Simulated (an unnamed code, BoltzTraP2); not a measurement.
# LiCNO: band edges, effective masses and transport, part 2 of 3

Wanted: the gap, valleys, effective masses and constant-relaxation-time transport of LiCNO.

unnamed code; DFT PBEsol, scalar-relativistic, plane waves, PAW.

So far, gap on the ground-state mesh (eV): step 2 (a first look on a coarse mesh) 4.65; step 3 (relaxing cell and atoms, k-mesh 9×9×9, smearing width 0.02 eV) 4.69. The relaxed cell has a = 3.236, c = 14.249 Å (conventional setting).

### Step 4. Tighter thresholds

The runs that follow take small differences, which need a base closer to rest than an ordinary relaxation gives.

The input, input.yaml:

```yaml
crystal:
  lattice:
    - [1.6181363909, 0.9342314809, 4.7496941307]
    - [-1.6181363909, 0.9342314809, 4.7496941307]
    - [0.0, -1.8684629618, 4.7496941307]
  atoms:
    - { symbol: Li, position: [0.0069093218, 0.0069093218, 0.0069093218] }
    - { symbol: C, position: [0.4970934046, 0.4970934046, 0.4970934046] }
    - { symbol: "N", position: [0.4134882066, 0.4134882066, 0.4134882066] }
    - { symbol: O, position: [0.5825090671, 0.5825090671, 0.5825090671] }
kpoints:
  mp_grid: { grid: [9, 9, 9] }
hamiltonian:
  xc: pbesol
scf:
  occupations: { method: fixed }
output:
  forces: true
  stress: true
  eigenvalues: true
  write_density: true
  write_potential: true
  elf: true
  volumetric_format: npy
relax:
  adjacent_minimum: "off"
  f_tol: 0.001
  max_steps: 60
  cell: { stress_tol: 0.01 }
```

Command:

```console
> dft run input.yaml --threads 2 --pin off --max-ram 5120MiB --backend cpu --events-out ev --progress --plain --runs-dir out
```

Numbers of over 12 decimals in the logs are rounded to 6 here.

The program printed:

```text
[...]
Crystal: 4 atoms, lattice volume = 43.081 Å³
Basis set: ecut = 420 eV, 861 PW (Γ), FFT grids on a1−a2, a2, −a2+a3, exchange–correlation on 48×72×48 points (8 copies of the dense FFT grid, shifted against one another)
Bands: 13, of which v1, the nominal top of the filled ones, is band 9 counted from 1 (8 counted from 0)
Symmetry: 6 space group operations
[...]
k-points: 85 of 729 (time reversal used)
[...]
SCF iter   1: F=—  HF=-1390.448737 eV  |F-HF|=—  |Δ(HF+E_count)|=         —  Δρ=8.81e-3  dr2=3.11e-2  ethr=1.77e-3  ⟨swp⟩=3.9  Hψ=5284  notcnv=0  defer=121
[...]
SCF iter   7: F=-1390.440955 eV  HF=-1390.440955 eV  |F-HF|=1.51e-8  |Δ(HF+E_count)|=   2.60e-6  Δρ=7.52e-6  dr2=1.12e-8  ethr=5.56e-10  ⟨swp⟩=10.6  Hψ=8253  notcnv=0
SCF 1 converged in 7 iterations: F = -1390.440955 eV  dr2 = 1.12e-8
[...]
relax step   1: F+E_penalty+E_count = -1390.44095550 eV  Δ(F+E_penalty+E_count) = +0.000e0 eV  max|allowed force component| = 3.155e-4 eV/Å  Δτ_max = 0.0000 Å  P = -0.015 GPa  Ω = 43.081 Å³  (7 SCF iters, dr2 threshold 1.00e-7 eV, accepted)
Crystal: 4 atoms, lattice volume = 43.071 Å³
[...]
SCF iter   5: F=-1390.441001 eV  HF=-1390.441001 eV  |F-HF|=9.32e-12  |Δ(HF+E_count)|=  5.95e-10  Δρ=1.02e-6  dr2=2.60e-10  ethr=4.12e-12  ⟨swp⟩=8.0  Hψ=6803  notcnv=0
SCF 2 converged in 5 iterations: F = -1390.441001 eV  dr2 = 2.60e-10
relax step   2: F+E_penalty+E_count = -1390.44100117 eV  Δ(F+E_penalty+E_count) = -4.567e-5 eV  max|allowed force component| = 8.212e-4 eV/Å  Δτ_max = 0.0000 Å  P = -0.006 GPa  Ω = 43.071 Å³  energy of the carried Pulay correction = +4.495e-5 eV  (5 SCF iters, dr2 threshold 7.42e-10 eV, accepted)
[...]
SCF iter   1: F=—  HF=-1390.440918 eV  |F-HF|=—  |Δ(HF+E_count)|=         —  Δρ=4.59e-6  dr2=1.74e-9  ethr=7.86e-8  ⟨swp⟩=3.1  Hψ=8290  notcnv=0  defer=145
eigensolver tolerance schedule: the retry pair's looser diagonalisation over-reported the residual by 8103.89 of it (diagonalisation noise at 0.26 of the residual, at the tolerance the schedule requests for it); recorded, not acted on — ethr = c·dr2/N_el stays at c = 1.0e-1
[...]
SCF iter   2: F=—  HF=-1390.440910 eV  |F-HF|=—  |Δ(HF+E_count)|=   7.79e-6  Δρ=2.46e-6  dr2=7.57e-10  ethr=9.69e-12  ⟨swp⟩=3.2  Hψ=2380  notcnv=0  defer=98
[...]
SCF iter   6: F=-1390.440910 eV  HF=-1390.440910 eV  |F-HF|=2.27e-13  |Δ(HF+E_count)|=  1.14e-12  Δρ=8.04e-8  dr2=1.24e-12  ethr=1.00e-12  ⟨swp⟩=7.0  Hψ=6111  notcnv=0
SCF 3 converged in 6 iterations: F = -1390.440910 eV  dr2 = 1.24e-12
relax step   3: F+E_penalty+E_count = -1390.44091032 eV  Δ(F+E_penalty+E_count) = +9.085e-5 eV  max|allowed force component| = 8.136e-4 eV/Å  Δτ_max = 0.0000 Å  P = -0.009 GPa  Ω = 43.071 Å³  stress off target by 8.67e-3 GPa  SCF on the basis re-selected at this cell (its energy is not comparable with the rows above)  (6 SCF iters)
[...]
SCF converged after 6 iterations
Free energy (F): -1390.440910 eV
[...]
Internal energy: -1390.440910 eV  (E = F + TS)
E sigma→0 (E₀):  -1390.440910 eV
Fermi energy:    1.940218 eV
[...]
--- Forces (eV/Å), atoms counted from 1 ---
  atom   1  Li     0.00000000     0.00000000    -0.00014593
  atom   2  C      0.00000000     0.00000000    -0.00081393
  atom   3  N      0.00000000    -0.00000000     0.00027032
  atom   4  O     -0.00000000     0.00000000     0.00068824
  max |Σ_I F_I| component: 1.30e-6 eV/Å
--- Stress (GPa, compression-positive) ---
       -0.008669       0.000000      -0.000000
        0.000000      -0.008669      -0.000000
       -0.000000      -0.000000      -0.008379
  P = ⅓ Tr σ = -0.0086 GPa (-0.086 kbar)
--- Band table (eV; the first three rows and the last of 85) ---
  k-point 0: bands = [... 5 lower, -1.9938, -1.4786, 1.7906, 1.7906, 6.6304, 9.8720, 9.8720, 11.2921]
  k-point 1: bands = [... 5 lower, -2.0350, -1.4658, 1.5366, 1.7141, 7.0552, 9.5788, 9.8533, 11.6866]
  k-point 2: bands = [... 5 lower, -2.1370, -1.4489, 0.9762, 1.5261, 7.9835, 8.9689, 9.8077, 12.6295]
  k-point 84: bands = [... 5 lower, -2.1462, -2.0950, 1.7296, 1.8874, 7.3821, 9.3843, 9.6121, 12.2687]
--- Relaxed structure (2 steps of the walk, 2 accepted, 1 SCFs on fresh bases) ---
[...]
cell:  # Å, volume = 43.0712 Å³
    - [1.617938, 0.934117, 4.749763]
    - [-1.617938, 0.934117, 4.749763]
    - [0, -1.868234, 4.749763]
  atoms:
    - { symbol: Li, position: [0.0069068, 0.0069068, 0.0069068] }
    - { symbol: C, position: [0.497094, 0.497094, 0.497094] }
    - { symbol: N, position: [0.413491, 0.413491, 0.413491] }
    - { symbol: O, position: [0.582508, 0.582508, 0.582508] }
```

Elapsed: 8.5 s, on 2 threads of Arm Neoverse V2, shared host; peak memory 0.37 GiB.

Little changed from the start: no atom moved by 0.005 Å and no cell edge by 0.1 %.

Numbers from this step:

| Property | Result |
| --- | --- |
| free energy | -1390.4409 eV |
| pressure | -0.008573 GPa |

Electrostatic potential energy in the ac plane of the conventional cell at fractional y = 0.000, with atoms of Li and C and N and O within 0.2 Å of it. With pseudopotentials it is smooth inside the atoms' cores, unlike the true potential.

Ten even steps from '0' (-47 eV) to '9' (8 eV), each cell a mean:
```
34689999999854
88999999999998
99999999999999
99999999999999
99999999999999
99999999999999
99999999999999
99999999999999
78999999999987
00489999999720
01589999999731
00379999998620
01589999998731
00489999999620
23689999999853
99999999999999
99999999999999
99999999999999
99999999999999
99999999999999
99999999999999
99999999999999
88999999999998
34689999999864
```
Columns run along a (3.2 Å; values clipped at the 3rd and 97th percentile), rows up along c (14.2 Å), edges of the conventional cell, whose origin can differ from the input's. Atoms in or near the plane, at fractional coordinates: Li at (0.00, 0.99), C at (0.00, 0.50), N at (0.00, 0.59), O at (0.00, 0.42).

Valence density in the ac plane of the conventional cell at fractional y = 0.000, with atoms of Li and C and N and O within 0.2 Å of it. It is the smooth field of the valence electrons, not physical close to the nuclei.

Ten steps, logarithmic in the rise over the least value, from '_' (0.0 e/Å³) to '@' (6.1 e/Å³), each cell a mean:
```
@@%%++....::::::::....::**%%
........::----------::......
____....::----------::..____
______..::::------::::..____
______....::------::..______
______..::--------::::..____
______....::------::....____
............................
**++==--::..____....::==++**
%%%%##++==::......::==**##%%
%%%%##++--::......::==**##%%
####**++--....__..::==++**##
%%##**==--..______::--++####
@@@@%%++--::____..::==**%%@@
@@%%##++--..____..::--++##%%
==----::....______....::----
______....::::::::::....____
____....::----==----::..____
____....::----==----::..____
______..::::------::....____
______....::------::....____
______..::--------::::..____
....__..::::------::....__..
@@%%++................::**%%
```
Columns run along a (3.2 Å), rows up along c (14.2 Å), edges of the conventional cell, whose origin can differ from the input's. Atoms in or near the plane, at fractional coordinates: Li at (0.00, 0.99), C at (0.00, 0.50), N at (0.00, 0.59), O at (0.00, 0.42).

ELF in the ac plane of the conventional cell at fractional y = 0.000, with atoms of Li and C and N and O within 0.2 Å of it. It is the smooth field of the valence electrons, not physical close to the nuclei.

Ten even steps from '_' (0.06 × 1e-1) to '@' (8.51 × 1e-1), each cell a mean:
```
@@##--__..--==++==--....==%%
______::++##%%%%%%**==::____
____..::==**####**++==::____
______..--++****++==--..____
______..::--======--..______
______..--++**##**++--..____
______..--++**##**++--..____
----::..____......____..::--
@@@@@@##==..______::++%%@@@@
==**@@@@%%==..__..++%%@@%%**
**##%%%%##--..__..++##%%%%##
--++####++::____..--**##**==
**####**==..______::++**####
++##%%%%**--____..==##%%%%**
%%@@@@%%**::______==##@@@@%%
++++==::..__________..--==++
______..::--====----..______
____..--++##%%%%%%**==::____
____..::==**######++==..____
______..--++****++==--..____
______..::--======--..______
______::==++******++--..____
______..--++******++--..____
@@%%--______......____..++%%
```
Columns run along a (3.2 Å), rows up along c (14.2 Å), edges of the conventional cell, whose origin can differ from the input's. Atoms in or near the plane, at fractional coordinates: Li at (0.00, 0.99), C at (0.00, 0.50), N at (0.00, 0.59), O at (0.00, 0.42).

### Step 5. Bands over the whole zone

Transport needs the bands over the whole zone. They are solved at fixed density on 18×18×18 points, with empty bands.

The input, input.yaml:

```yaml
crystal:
  lattice:
    - [1.617938361, 0.9341171483, 4.7497634635]
    - [-1.617938361, 0.9341171483, 4.7497634635]
    - [0.0, -1.8682342966, 4.7497634635]
  atoms:
    - { symbol: Li, position: [0.0069068021, 0.0069068021, 0.0069068021] }
    - { symbol: C, position: [0.4970943231, 0.4970943231, 0.4970943231] }
    - { symbol: "N", position: [0.4134906014, 0.4134906014, 0.4134906014] }
    - { symbol: O, position: [0.5825082735, 0.5825082735, 0.5825082735] }
kpoints:
  mp_grid: { grid: [9, 9, 9] }
  band_path:
    path:
      - [[0.0, 0.0, 0.0], [-0.5, -0.5, -0.5], [-0.5, -0.19245169, -0.80754831]]
      - [[-0.19245169, 0.19245169, -0.5], [0.0, 0.0, -0.5], [0.0, 0.0, 0.0], [0.0, 0.34622584, -0.34622584]]
      - [[-0.34622584, 0.0, -0.65377416], [-0.5, 0.0, -0.5], [0.0, 0.0, 0.0]]
    npoints: 8
hamiltonian:
  xc: pbesol
scf:
  occupations: { method: gaussian, width: 0.01 }
  n_extra_bands: 10
output:
  eigenvalues: true
  boltztrap: { nscf_kmesh: [18, 18, 18] }
checkpoint:
  read: start.run
  write: ck
  compress: false
  write_wavefunctions: false
  write_every: 100000
```

The program printed:

```text
Warning: checkpoint.read: basis.xc_grid differs: saved 2, current 1 (points along each axis for each point of the dense box; where the key is left out runs that use forces, runs that use the stress, dielectric runs by a finite field, finite-displacement phonons, runs of phonons.displacement_patterns under a GGA or a meta-GGA, phonons by method: dfpt, dielectric runs by the response, runs on support functions, runs on [...]
Warning: checkpoint.read: basis.fft_grid_basis: the saved state records [[1, -1, 0], [0, 1, 0], [0, -1, 1]]; without it this run's FFT boxes would lie on [[1, 0, -1], [0, 1, -1], [0, 0, 1]]; this run lays them on the saved basis, on which the saved density and orbitals are stored
[...]
Crystal: 4 atoms, lattice volume = 43.071 Å³
Basis set: ecut = 420 eV, 861 PW (Γ), FFT grids on a1−a2, a2, −a2+a3
Bands: 19, of which v1, the nominal top of the filled ones, is band 9 counted from 1 (8 counted from 0)
Symmetry: 6 space group operations
[...]
k-points: 85 of 729 (time reversal used)
[...]
SCF iter   6: F=-1390.440938 eV  HF=-1390.440938 eV  |F-HF|=4.55e-13  |Δ(HF+E_count)|=  4.55e-13  Δρ=5.14e-9  dr2=8.87e-15  ethr=1.00e-12  ⟨swp⟩=1.0  Hψ=3570  notcnv=0
SCF 1 converged in 6 iterations: F = -1390.440938 eV  dr2 = 8.87e-15
[...]
NSCF: frozen V_eff on 59 k-points
[...]
SCF converged after 6 iterations
Free energy (F): -1390.440938 eV
[...]
Internal energy: -1390.440938 eV  (E = F + TS)
E sigma→0 (E₀):  -1390.440938 eV
Fermi energy:    4.285364 eV
[...]
--- Band table (eV; the first three rows and the last of 85) ---
  k-point 0: bands = [... 5 lower, -1.9938, -1.4786, 1.7906, 1.7906, 6.6305, 9.8720, 9.8720, 11.2922, ... 6 higher]
  k-point 1: bands = [... 5 lower, -2.0350, -1.4658, 1.5366, 1.7141, 7.0553, 9.5788, 9.8533, 11.6867, ... 6 higher]
  k-point 2: bands = [... 5 lower, -2.1370, -1.4489, 0.9762, 1.5261, 7.9835, 8.9689, 9.8077, 12.6296, ... 6 higher]
  k-point 84: bands = [... 5 lower, -2.1462, -2.0950, 1.7296, 1.8874, 7.3821, 9.3843, 9.6121, 12.2688, ... 6 higher]
```

Elapsed: 18 s, on 2 threads; peak memory 0.45 GiB.

Electronic bands along the path, in eV, zero at the Fermi level of the run; v1 is the highest filled band, c1 the lowest empty one:

```tsv
point	v2	v1	c1	c2	c3
Γ	-2.50	-2.50	2.35	5.59	5.59
halfway	-2.42	-2.42	2.52	5.49	5.49
T	-2.34	-2.34	2.66	5.40	5.40
halfway	-3.25	-2.65	3.80	4.89	5.30
H2	-3.85	-3.50	3.67	4.04	8.46
jump to H0	-3.85	-3.50	3.67	4.04	8.46
halfway	-3.98	-3.46	3.37	4.81	6.57
L	-4.15	-3.11	3.21	5.44	5.51
halfway	-3.46	-2.81	3.87	4.60	5.51
Γ	-2.50	-2.50	2.35	5.59	5.59
halfway	-3.73	-2.94	4.17	4.81	5.18
S0	-3.90	-3.51	3.62	4.11	8.24
jump to S2	-3.90	-3.51	3.62	4.11	8.24
halfway	-4.19	-2.90	3.63	4.17	7.30
F	-4.30	-2.59	3.53	4.44	6.45
halfway	-3.59	-2.56	4.18	4.74	5.01
Γ	-2.50	-2.50	2.35	5.59	5.59
```

The electronic bands as a text plot (rows in eV, shown from -4.3 to 5.0 only; labels by their first letter):

```
    4.8 |        ++++            + ++      ++++           +++
    4.4 |            +   ++       +            +++   +++++
    4.0 |             +++         +         +++   +++     +++
    3.6 |        +++++++++      ++         +   +++++++++++   +
    3.3 |       +         ++++++   ++    ++
    2.9 |      +                     +                        +
    2.5 |++++++                       +++                      ++
    2.1 |
    1.7 |
    1.3 |
    0.9 |
    0.5 |
    0.2 |
   -0.2 |
   -0.6 |
   -1.0 |
   -1.4 |
   -1.8 |
   -2.2 |    ***
   -2.6 |****  *****               ********           ***********
   -2.9 |        ** **        ********   *****      **        *
   -3.3 |          ** **   ***    *        *  **  **         *
   -3.7 |            ******      *          **  ***       ***
   -4.1 |                  ******             **   *******
         Γ    T        H|H    L        Γ         S|S   F        Γ
```

On this path the gap is indirect, 4.69 eV, with the valence top at T and the conduction bottom at Γ. The least direct gap is 4.84 eV.

### Step 6. Locating the extrema

An extremum need not lie on a mesh point. Small steps around each candidate give slope and curvature, and a Newton step moves towards the true extremum.

input.yaml, the sections that differ from step 5:

```yaml
kpoints:
  mp_grid: { grid: [9, 9, 9] }
output:
  eigenvalues: true
  eigenstates:
    kpoints:
      - [0.166666667, 0.166666667, -0.388888889]
      - [0.183011377, 0.150321956, -0.388888889]
      - [0.17610329, 0.17610329, -0.407762135]
      - [0.21464965, 0.21464965, -0.340905905]
      - [0.184896823, 0.161781911, -0.402234289]
      - [0.171551422, 0.148436511, -0.375543488]
      - [0.212153216, 0.189038304, -0.354959796]
      - [0.144295029, 0.121180118, -0.422817982]
      [... 30 more points cut here ...]
# crystal, hamiltonian, scf, checkpoint: as in step 5
```

The program printed:

```text
[...]
Crystal: 4 atoms, lattice volume = 43.071 Å³
Basis set: ecut = 420 eV, 861 PW (Γ), FFT grids on a1−a2, a2, −a2+a3
Bands: 19, of which v1, the nominal top of the filled ones, is band 9 counted from 1 (8 counted from 0)
Symmetry: 6 space group operations
[...]
k-points: 85 of 729 (time reversal used)
[...]
SCF iter   6: F=-1390.440938 eV  HF=-1390.440938 eV  |F-HF|=4.55e-13  |Δ(HF+E_count)|=  4.55e-13  Δρ=5.14e-9  dr2=8.87e-15  ethr=1.00e-12  ⟨swp⟩=1.0  Hψ=3570  notcnv=0
SCF 1 converged in 6 iterations: F = -1390.440938 eV  dr2 = 8.87e-15
[...]
SCF converged after 6 iterations
Free energy (F): -1390.440938 eV
[...]
Internal energy: -1390.440938 eV  (E = F + TS)
E sigma→0 (E₀):  -1390.440938 eV
Fermi energy:    4.285364 eV
[...]
--- Band table (eV; the first three rows and the last of 85) ---
  k-point 0: bands = [... 5 lower, -1.9938, -1.4786, 1.7906, 1.7906, 6.6305, 9.8720, 9.8720, 11.2922, ... 6 higher]
  k-point 1: bands = [... 5 lower, -2.0350, -1.4658, 1.5366, 1.7141, 7.0553, 9.5788, 9.8533, 11.6867, ... 6 higher]
  k-point 2: bands = [... 5 lower, -2.1370, -1.4489, 0.9762, 1.5261, 7.9835, 8.9689, 9.8077, 12.6296, ... 6 higher]
  k-point 84: bands = [... 5 lower, -2.1462, -2.0950, 1.7296, 1.8874, 7.3821, 9.3843, 9.6121, 12.2688, ... 6 higher]
```

Elapsed: 4.2 s, on 2 threads; peak memory 0.36 GiB.

### Step 7. Locating the extrema

input.yaml, the sections that differ from step 6:

```yaml
output:
  eigenvalues: true
  eigenstates:
    kpoints:
      - [0.15729426, 0.15729426, -0.393951522]
      - [0.162742497, 0.151846023, -0.393951522]
      - [0.160439801, 0.160439801, -0.400242604]
      - [0.173288588, 0.173288588, -0.377957194]
      - [0.163370979, 0.155666009, -0.398399989]
      - [0.158922512, 0.151217542, -0.389503055]
      - [0.172456443, 0.164751473, -0.382641824]
      - [0.149837048, 0.142132077, -0.40526122]
      [... 30 more points cut here ...]
# crystal, kpoints, hamiltonian, scf, checkpoint: as in step 6
```

The program printed:

```text
[...]
Crystal: 4 atoms, lattice volume = 43.071 Å³
Basis set: ecut = 420 eV, 861 PW (Γ), FFT grids on a1−a2, a2, −a2+a3
Bands: 19, of which v1, the nominal top of the filled ones, is band 9 counted from 1 (8 counted from 0)
Symmetry: 6 space group operations
[...]
k-points: 85 of 729 (time reversal used)
[...]
--- Band table (eV; the first three rows and the last of 85) ---
  k-point 0: bands = [... 5 lower, -1.9938, -1.4786, 1.7906, 1.7906, 6.6305, 9.8720, 9.8720, 11.2922, ... 6 higher]
  k-point 1: bands = [... 5 lower, -2.0350, -1.4658, 1.5366, 1.7141, 7.0553, 9.5788, 9.8533, 11.6867, ... 6 higher]
  k-point 2: bands = [... 5 lower, -2.1370, -1.4489, 0.9762, 1.5261, 7.9835, 8.9689, 9.8077, 12.6296, ... 6 higher]
  k-point 84: bands = [... 5 lower, -2.1462, -2.0950, 1.7296, 1.8874, 7.3821, 9.3843, 9.6121, 12.2688, ... 6 higher]
[key lines of the parts left out:]
SCF converged after 6 iterations
Free energy (F): -1390.440938 eV
Fermi energy:    4.285364 eV
```

It took 4.2 s on 2 threads; peak memory 0.36 GiB; 8.2 s of CPU time.

[end of part 2 of 3]

[Launcher and loader lines and one remark on files are left out of these logs.]

[Logs are printed without paths, hosts, clocks, repeated set-up lines and the standing remarks that a program may print on its own settings, such as how far it seeks lower states.]

[Hosts, paths, dates, database ids (printed as entryN), source tags and the programs' standing remarks are cut or masked in the printed files.]
